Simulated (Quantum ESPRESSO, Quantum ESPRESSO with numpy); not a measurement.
**What limits the mobility in BP**

Wanted: Fröhlich constants, polaron energies and a first estimate of mobilities in BP.

Main program and level: Quantum ESPRESSO 7.5; DFT LDA, scalar-relativistic, plane waves, GBRV ultrasoft pseudopotentials.

Report form: the programs' logs are mostly left out.

## 1. Starting point

The structure is cubic, space group F-43m (No. 216). Conventional cell: a = 4.538 Å, b = 4.538 Å, c = 4.538 Å, α = 90.00°, β = 90.00°, γ = 90.00°. Nearest to B lie 4 P at 1.97 Å. P has 4 B at 1.97 Å nearest. Farther neighbours are not listed.

## 2. Ground state

The self-consistent density of the unstrained cell, on which its band runs build.

Input file scf.in:

```
 &control
    calculation='scf',
    prefix='x',
    outdir='./tmp',
    pseudo_dir='./pseudo',
    tprnfor=.true.,
    tstress=.true.,
 /
 &system
    ibrav=0,
    nat=2,
    ntyp=2,
    ecutwfc=40.0,
    ecutrho=240.0,
    occupations='fixed',
    nbnd=6,
 /
 &electrons
    conv_thr=1.0d-12,
    mixing_beta=0.7,
    electron_maxstep=100,
 /
ATOMIC_SPECIES
 B      10.8100  B.upf
 P      30.9738  P.upf
CELL_PARAMETERS angstrom
     0.000000000    2.269000000    2.269000000
     2.269000000    0.000000000    2.269000000
     2.269000000    2.269000000    0.000000000
ATOMIC_POSITIONS crystal
 B      0.000000000   0.000000000   0.000000000
 P      0.250000000   0.250000000   0.250000000
K_POINTS automatic
 10 10 10 0 0 0
```

Command:

```sh
> OMP_NUM_THREADS=1 mpirun -n 4 pw.x -nk 4 -in scf.in > scf.out
```

Wall time 2.3 s (4 MPI ranks of Arm Neoverse V2, shared host); peak memory 0.08 GiB.

This step gave:

- free energy: -299.4561 eV
- energy per atom: -149.7280 eV
- volume per atom: 11.68 Å³
- pressure: -4.932 GPa
- gap on the ground-state mesh: 1.185 eV

At this level the gap is 1.19 eV on the k-mesh of the self-consistent run, which can miss the band edges.

## 3. Curvature at the band edges

The curvature is taken from levels at small steps around each extremum, in 13 directions and at two step lengths.

Input file bands.in:

```
 &control
  verbosity = 'high'
    calculation='bands',
    prefix='x',
    outdir='./tmp',
    pseudo_dir='./pseudo',
 /
 &system
  nbnd = 12
    ibrav=0,
    nat=2,
    ntyp=2,
    ecutwfc=40.0,
    ecutrho=240.0,
    occupations='fixed',
 /
 &electrons
  diago_full_acc = .true.
  diago_thr_init = 1.0d-9
    conv_thr=1.0d-12,
    mixing_beta=0.7,
    electron_maxstep=100,
 /
ATOMIC_SPECIES
 B      10.8100  B.upf
 P      30.9738  P.upf
CELL_PARAMETERS angstrom
     0.000000000    2.269000000    2.269000000
     2.269000000    0.000000000    2.269000000
     2.269000000    2.269000000    0.000000000
ATOMIC_POSITIONS crystal
 B      0.000000000   0.000000000   0.000000000
 P      0.250000000   0.250000000   0.250000000
K_POINTS crystal
 106
   0.000000000  0.412558496  0.412558496 1
   0.000000000  0.427003399  0.427003399 1
   0.014444903  0.412558496  0.427003399 1
   0.014444903  0.427003399  0.412558496 1
   0.010214089  0.422772585  0.432986673 1
  -0.010214089  0.422772585  0.412558496 1
   0.010214089  0.432986673  0.422772585 1
  -0.010214089  0.412558496  0.422772585 1
      [... 98 more points cut here ...]
```

Command:

```sh
> OMP_NUM_THREADS=1 mpirun -n 4 pw.x -nk 4 -in bands.in > bands.out
```

Elapsed: 5.9 s, on 4 MPI ranks; peak memory 0.09 GiB.

This step gave:

```yaml
gap: 1.181 eV
least_direct_gap_at_the_extrema: 3.374 eV
```

Principal masses from central differences at 0.008 and 0.03 1/Å; none where several bands meet, where no mass tensor could be fitted or where the gap at the point is too small for a parabola; 0.04 and 0.08 1/Å away from Γ, extrapolated to zero step, since the plane-wave count jumps with k. Band extrema:

| band | point | k1 | k2 | k3 | valleys in the zone | degeneracy | E - E_VBM (eV) | direct gap there (eV) | m1 (m_e) | m2 (m_e) | m3 (m_e) | DOS mass of one valley (m_e) | conductivity mass (m_e) | non-parabolicity (1/eV) |
| --- | --- | --- | --- | --- | --- | --- | --- | --- | --- | --- | --- | --- | --- | --- |
| conduction | Γ-X 0.83 | 0 | 0.4126 | 0.4126 | 6 | 1 | 1.181 | 5.116 | 0.224 | 0.224 | 1.22 | 0.395 | 0.308 | - |
| valence | Γ | 0 | 0 | 0 | 1 | 3 | 0 | 3.374 | - | - | - | - | - | - |

The refined gap is 1.181 eV, 4 meV under the value on the ground-state mesh, which misses an extremum. The valence top is threefold here, which spin–orbit coupling would split.

## 4. Deformation potentials

Levels of different cells share no zero. Differences between bands need none; single edges are taken against the potential at the nuclei.

This step: DFT LDA, scalar-relativistic, plane waves, GBRV ultrasoft pseudopotentials (Quantum ESPRESSO with numpy post-processing).

This step gave:

```yaml
bulk_modulus: 156.6 GPa
conduction_volume_potential: 3.45 eV, from the electrostatic potential at the nuclei
valence_volume_potential: 2.231 eV, from the electrostatic potential at the nuclei
c11: 333.6 GPa
c12: 67.7 GPa
c44: 183 GPa
shear_deformation_potential_b: -3.247 eV (Bir-Pikus, valence band at Γ)
shear_deformation_potential_d: -4.677 eV (Bir-Pikus, valence band at Γ)
u_of_the_delta_valleys: 12.85 eV, Herring-Vogt Xi_u of that conduction valley
effective_acoustic_potentials: 8.78, 7.36 eV, electrons and holes, as the scattering model takes them: the volume part, with a shear part where a uniaxial potential or b and d were obtained; below cubic symmetry the r.m.s. over the strain directions that were run, each counted once
volume_deformation_potential_of_the_gap: 1.218 eV, dE_gap/dlnV
pressure_coefficient_of_the_gap: -7.8 meV/GPa
```

Central differences at +-0.01; hydro per unit volume strain; trig: xy = yz = xz; mean over a degenerate set; potential at the nuclei: smooth potential under a Gaussian of 0.2 Å, mean over atoms; neither reference gives absolute potentials. Deformation, by row:

```csv
strain,band,point,kx (Å⁻¹),ky (Å⁻¹),kz (Å⁻¹),"dE/d(strain), from the electrostatic potential at the nuclei (eV)",the same from the deepest semicore band (eV),lowest branch less the mean (eV),highest branch less the mean (eV)
hydro,conduction,Γ-X 0.83,1.142,0,0,3.45,-,-,-
hydro,valence,Γ,0,0,0,2.231,-,0,0
zz,conduction,Γ-X 0.83,1.142,0,0,-0.834,-,-,-
zz,conduction,Γ-X 0.83,0,0,1.142,12.02,-,-,-
zz,valence,Γ,0,0,0,2.231,-,-6.494,3.247
trig,conduction,Γ-X 0.83,1.142,0,0,0.214,-,-,-
trig,valence,Γ,0,0,0,0,-,-16.2,8.1
```

One per cent more volume, by uniform scaling, moves the gap of 1.18 eV by +12 meV.

## 5. Linear response at Γ

Polar scattering is set by the two dielectric constants and the longitudinal optical modes, which linear response at the zone centre gives.

This step: DFT LDA, scalar-relativistic, plane waves, GBRV ultrasoft pseudopotentials (Quantum ESPRESSO 7.5).

Input file ph.in:

```
phonons
 &inputph
    prefix='x',
    outdir='./tmp',
    fildyn='g.dyn',
    tr2_ph=1.0d-16,
    epsil=.true.,
 /
0.000000000 0.000000000 0.000000000
```

scf.in is that of step 2.

Command:

```sh
> OMP_NUM_THREADS=1 mpirun -n 4 ph.x -nk 4 -in ph.in > ph.out
```

Run time: 14 s. Hardware: 4 MPI ranks; peak memory 0.23 GiB; 57 s of CPU time.

Numbers from this step:

| Quantity | Value |
| --- | --- |
| Γ frequencies | -9.03, -9.03, -9.03, 796.1, 796.1, 796.1 cm⁻¹ (negative: imaginary), no sum rule, no LO-TO term |
| Γ symmetry | T_2 G_15 P_4 I+R, T_2 G_15 P_4 I+R, T_2 G_15 P_4 I+R, T_2 G_15 P_4 I+R, T_2 G_15 P_4 I+R, T_2 G_15 P_4 I+R |

ε∞:

```
9.29 0.00 0.00
0.00 9.29 0.00
0.00 0.00 9.29
```

Born charge (rows field, columns displacement), before the sum rule (e), principal values of the symmetric part by kind of site:

```csv
atom,atoms with these values,low,middle,high,mean
B1,1,-0.5381,-0.5381,-0.5381,-0.5381
P2,1,0.5228,0.5228,0.5228,0.5228
```

In full for B1:

```
-0.5381  0.0000  0.0000
 0.0000 -0.5381  0.0000
 0.0000  0.0000 -0.5381
```

Normalised displacements of the dynamical-matrix file; no sum rule. The modes at Γ (shares of kinetic energy by element, %) (negative means imaginary):

| mode | frequency (cm⁻¹) | symmetry | B % | P % |
| --- | --- | --- | --- | --- |
| 1 | -9.0 | T_2 G_15 P_4 I+R | 26 | 74 |
| 2 | -9.0 | T_2 G_15 P_4 I+R | 26 | 74 |
| 3 | -9.0 | T_2 G_15 P_4 I+R | 26 | 74 |
| 4 | 796.1 | T_2 G_15 P_4 I+R | 74 | 26 |
| 5 | 796.1 | T_2 G_15 P_4 I+R | 74 | 26 |
| 6 | 796.1 | T_2 G_15 P_4 I+R | 74 | 26 |

Displacements in mode 6 (796.1 cm⁻¹), the largest set to 1:
```
B1  -0.10 -1.00  1.00
P2   0.03  0.35 -0.35
```

The three lowest modes stand at up to 9 cm⁻¹ in size, where pure translations would give zero.

## 6. Modes, infrared intensities and the static constant

The dynamical matrix is diagonalised with the sum rule, and the modes' dipoles give the ionic part of the static constant.

Input file dynmat.in:

```
 &input
    fildyn='g.dyn',
    asr='simple',
    fileig='dynmat.eig',
    lperm=.true.,
 /
```

Command:

```sh
> dynmat.x -in dynmat.in > dynmat.out
```

Run time: 0.47 s. Hardware: 1 thread; peak memory 0.23 GiB.

This step gave:

```
frequencies : 0, 0, 0, 796.2, 796.2, 796.2 cm⁻¹
```

Unit eigenvectors of the mass-weighted matrix after the sum rule; no LO-TO term. The modes at Γ (shares of kinetic energy by element, %):

| mode | frequency (cm⁻¹) | symmetry | B % | P % |
| --- | --- | --- | --- | --- |
| 1 | 0.0 | T_2 G_15 P_4 I+R | 26 | 74 |
| 2 | 0.0 | T_2 G_15 P_4 I+R | 26 | 74 |
| 3 | 0.0 | T_2 G_15 P_4 I+R | 26 | 74 |
| 4 | 796.2 | T_2 G_15 P_4 I+R | 74 | 26 |
| 5 | 796.2 | T_2 G_15 P_4 I+R | 74 | 26 |
| 6 | 796.2 | T_2 G_15 P_4 I+R | 74 | 26 |

Each mode apart, no LO-TO term. Lines of the infrared spectrum (strongest = 100):

```csv
position (cm⁻¹),lines merged,label,"IR intensity, relative"
796,3,T_2 G_15 P_4 I+R,100
```

ε₀ (ions relaxed, fixed cell):

```
9.41 0.00 0.00
0.00 9.41 0.00
0.00 0.00 9.41
```

The highest mode in this list at Γ, 796.2 cm⁻¹, is mostly motion of B (74 % of the kinetic energy). The infrared spectrum is led by the line at 796 cm⁻¹ (T_2 G_15 P_4 I+R).

## 7. Zone-centre modes with the field of longitudinal waves

Input file dynmat.in:

```
 &input
    fildyn='g.dyn',
    asr='simple',
    fileig='dynmat.eig',
    q(1)=1.0,
    q(2)=0.0,
    q(3)=0.0,
 /
```

Command:

```sh
> dynmat.x -in dynmat.in > dynmat.out
```

Elapsed: 0.47 s, on 1 thread; peak memory 0.23 GiB.

This step gave:

| Item | Value |
| --- | --- |
| frequencies | 0, 0, 0, 796.2, 796.2, 801.2 cm⁻¹ |

## 8. Models fed with these numbers

The masses and dielectric data now enter closed formulas: Feynman's polaron for polar coupling, and, with the potentials and the stiffness, relaxation times for acoustic, polar and impurity scattering.

This step: DFT LDA, scalar-relativistic, plane waves, GBRV ultrasoft pseudopotentials (Quantum ESPRESSO with numpy post-processing).

Numbers from this step:

```
electron hydrogenic level          : 47.4 meV, effective-mass donor or acceptor, conductivity mass and static constant
electron bohr radius               : 16.2 Å
hole hydrogenic level              : 52.6 meV, effective-mass donor or acceptor, conductivity mass and static constant
hole bohr radius                   : 14.5 Å
Fröhlich estimate of the gap shift : -2 meV, zero-point, weak-coupling estimate
Wannier exciton binding            : 25.6, 24.9 meV, with eps_inf and with eps_static
```

Parabolic valleys; elastic rates added, polar scattering with in-scattering (Rode's ladder). Electrons at 300 K, model:

```csv
n = N_ionised (cm^-3),mobility (cm²/Vs),|S| (uV/K),conductivity (S/cm),power factor (uW/cm K²)
1.00e15,3410,1083,0.547,0.641
1.00e16,2790,901,4.48,3.63
1.00e17,1650,735,26.4,14.3
1.00e18,666,571,107,34.9
1.00e19,302,370,485,66.4
1.00e20,232,154,3720,88.1
```

Parabolic valleys; elastic rates added, polar scattering with in-scattering (Rode's ladder). Holes at 300 K, model:

```csv
n = N_ionised (cm^-3),mobility (cm²/Vs),|S| (uV/K),conductivity (S/cm),power factor (uW/cm K²)
1.00e15,3240,1047,0.52,0.57
1.00e16,2660,866,4.26,3.19
1.00e17,1560,700,25,12.2
1.00e18,618,537,99.1,28.6
1.00e19,257,342,412,48.2
1.00e20,152,139,2440,47.3
```

Isotropic Froehlich model, one effective LO mode; binding, v, w, mass and radius near 0 K, while the mobility takes v and w at 300 K. Polarons, by row:

```csv
carrier,Froehlich alpha,alpha hw (meV),Feynman binding energy (meV),v,w,model mass v²/w² (band masses),radius (Å),Hellwarth mobility at 300 K (cm²/Vs)
electron,0.00982,0.975,0.979,2.95,2.95,1,257,29200
hole,0.0108,1.07,1.08,2.95,2.95,1,222,23900
```

300 K, model. Mobility against carriers; values in cm²/Vs:

```csv
carriers (cm^-3),"electron, mobility","hole, mobility"
1.0e15,3410,3240
1.0e16,2790,2660
1.0e17,1650,1560
1.0e18,666,618
1.0e19,302,257
1.0e20,232,152
```

Models at n = N_ionised = 1e16 cm^-3; no intervalley or optical deformation scattering. Table of electron mobility by temperature; values in cm²/Vs:

```csv
temperature (K),Hellwarth polaron,acoustic,polar optical,impurity,total
100,2.4e7,20100,2.2e8,11300,5500
150,7.5e5,11000,4.9e6,17900,4990
200,1.4e5,7120,7.2e5,25200,4160
300,29200,3870,97800,41200,2790
400,13800,2520,33300,58900,1950
500,8890,1800,16900,78000,1440
700,5400,1090,7560,1.2e5,893
```

Models at n = N_ionised = 1e16 cm^-3; no intervalley or optical deformation scattering. The hole mobility by temperature; values in cm²/Vs:

| temperature (K) | Hellwarth polaron | acoustic | polar optical | impurity | total |
| --- | --- | --- | --- | --- | --- |
| 100 | 2.0e7 | 19300 | 1.8e8 | 10800 | 5250 |
| 150 | 6.1e5 | 10500 | 4.0e6 | 17200 | 4780 |
| 200 | 1.2e5 | 6810 | 5.9e5 | 24300 | 3980 |
| 300 | 23900 | 3710 | 80100 | 39900 | 2660 |
| 400 | 11300 | 2410 | 27300 | 57100 | 1840 |
| 500 | 7260 | 1720 | 13800 | 75700 | 1350 |
| 700 | 4410 | 1040 | 6190 | 1.2e5 | 836 |

Formulas: α = (e²/4πε₀ħ)(1/ε∞ − 1/ε₀)√(m/2ħω) with the density-of-states mass of one valley; Feynman's variational v and w at temperature (Ōsaka), with Hellwarth's mobility on the conductivity mass; acoustic rate ∝ D² kT g(E)/C; Brooks–Herring impurities; elastic rates added at each energy, and the polar term solved with its in-scattering on Rode's ladder of energies E ± ħω; hydrogenic level 13.6 eV · m/ε₀² on the conductivity mass. The relaxation-time rows were computed again from the same inputs, since a first pass had left out the in-scattering and read low.

The models took:

| Item | Value |
| --- | --- |
| masses from | DFT LDA, scalar-relativistic, plane waves, GBRV ultrasoft pseudopotentials  |
| coupling from | DFT LDA, scalar-relativistic, plane waves, GBRV ultrasoft pseudopotentials  |
| ε∞ | 9.292  |
| ε static | 9.409  |
| LO energy | 99.33 meV, effective (Hellwarth-Biaggio B) |
| longitudinal modulus | 373.7 GPa |
| potential reference | electrostatic potential at the nuclei  |
| electron DOS mass | 0.395 m_e, one valley and band |
| electron conductivity mass | 0.308 m_e |
| electron valleys or bands | 6  |
| electron deformation potential | 8.78 eV (0.5 at least) |
| hole DOS mass | 0.48 m_e, one valley and band |
| hole conductivity mass | 0.342 m_e |
| hole valleys or bands | 3  |
| hole deformation potential | 7.36 eV (0.5 at least) |

## 9. What came out

| Property | Result |
| --- | --- |
| electron polaron | α = 0.00982, binding 0.979 meV, Hellwarth mobility (polar modes) 29200 cm²/Vs at 300 K |
| hole polaron | α = 0.0108, binding 1.08 meV, Hellwarth mobility (polar modes) 23900 cm²/Vs at 300 K |
| electron mobility, model, 300 K, 1e17 cm⁻³ | 1650 cm²/Vs |
| hole mobility, model, 300 K, 1e17 cm⁻³ | 1560 cm²/Vs |
| electron hydrogenic level | 47.4 meV, effective-mass donor or acceptor, conductivity mass and static constant |
| electron bohr radius | 16.2 Å |
| hole hydrogenic level | 52.6 meV, effective-mass donor or acceptor, conductivity mass and static constant |
| hole bohr radius | 14.5 Å |
| Fröhlich estimate of the gap shift | -2 meV, zero-point, weak-coupling estimate |
| Wannier exciton binding | 25.6, 24.9 meV, with eps_inf and with eps_static |

What this shows: The relaxation-time mobilities include in-scattering, computed again from the inputs after a first pass without it. Both carriers couple weakly to the polar modes (α under 1), and a band picture holds. Two models stand side by side: the polaron model dresses the carrier and counts polar modes alone, while the relaxation-time model keeps the bare mass and adds acoustic and impurity scattering, so their mobilities need not agree. Hellwarth's formula also reads low where kT is well under the phonon energy, by about 3kT/2ħω. For electrons at 300 K and 1e16 cm⁻³ the acoustic scattering limits the model's mobility. For holes at 300 K and 1e16 cm⁻³ the acoustic scattering limits the model's mobility. These are closed-form models on parabolic, isotropic bands, good for trends. They leave out intervalley, optical deformation and piezoelectric scattering, so where polar coupling is weak the mobilities can be several times too high, for holes up to ten times. Semilocal functionals usually give gaps that are too small, and light masses that are too light along with them. Without spin–orbit coupling the valence top is threefold; the coupling would split off one band and change the heavy-hole masses.

[Launcher and loader lines and one remark on files are left out of these logs.]

[Logs are printed without paths, hosts, clocks, repeated set-up lines and the standing remarks that a program may print on its own settings, such as how far it seeks lower states.]

[Hosts, paths, dates, database ids (printed as entryN), source tags and the programs' standing remarks are cut or masked in the printed files.]
